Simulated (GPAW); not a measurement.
Records of electronic-structure calculations.

## PdS2: one start, several treatments of the self-energy

The cell holds 6 atoms: 2 Pd and 4 S. Cell: a = 5.460 Å, b = 5.541 Å, c = 12.100 Å, α = 90.0°, β = 90.0°, γ = 90.0°. It derives from PdS2. Vacuum lies along c.

```xyz
6
Lattice="5.4600 0.0000 0.0000 0.0000 5.5410 0.0000 0.0000 0.0000 12.1000" Properties=species:S:1:pos:R:3
Pd    2.7300    0.0000    6.0500
Pd    0.0000    2.7705    6.0500
S     0.5842    0.6206    5.4852
S     3.3142    2.1499    6.6148
S     4.8758    4.9204    6.6148
S     2.1458    3.3911    5.4852
```

```
method                           : DFT, LDA, plane waves, PAW (and 3 further levels or steps)
program                          : GPAW 26.7.0
settings of one run              : cutoff 450 eV, GPAW PAW setups 1.2.1 data release, 4×4×1 k-mesh, nbands 396
cost                             : 4 runs, 38 min in all on 4 MPI ranks of Arm Neoverse N1, shared host (the runs of this entry)
notes                            :  Limits: no spin polarisation; no spin-orbit coupling. Bands and cutoff are finite, so the gap is not at the basis limit. The miss can reach some tenths of an eV and take either sign; the mesh is an error of its own. The program warns of a poor linear fit in the extrapolation of some level, so the extrapolated values are rough. The runs have no spin polarisation. For a closed low-spin shell that is the natural state; where a d or f shell is open it is a constraint, and the gap is then not the crystal’s own.
one-shot HSE06                   : 1.766 eV
G0W0, extrapolated in the cutoff : 2.299 eV
one-shot Hartree-Fock            : 7.090 eV
known limits                     : not at the basis limit; no spin polarisation; d states lean on the start; no spin-orbit coupling
```

G0W0, extrapolated in the cutoff: +0.532 eV against one-shot HSE06, at other bands or cutoff, so not like for like. One-shot Hartree-Fock: +5.324 eV against one-shot HSE06.

[Paths, hosts, dates, memory and timing lines, banners, echoed tables and standing remarks are left out of the program output.]

[Logs are printed without paths, hosts, clocks, repeated set-up lines and the standing remarks that a program may print on its own settings, such as how far it seeks lower states.]

[Runs of the session that timed out or met a known fault of the program may be left out.]

[Hosts, paths, dates, database ids (printed as entryN), source tags and the programs' standing remarks are cut or masked in the printed files.]
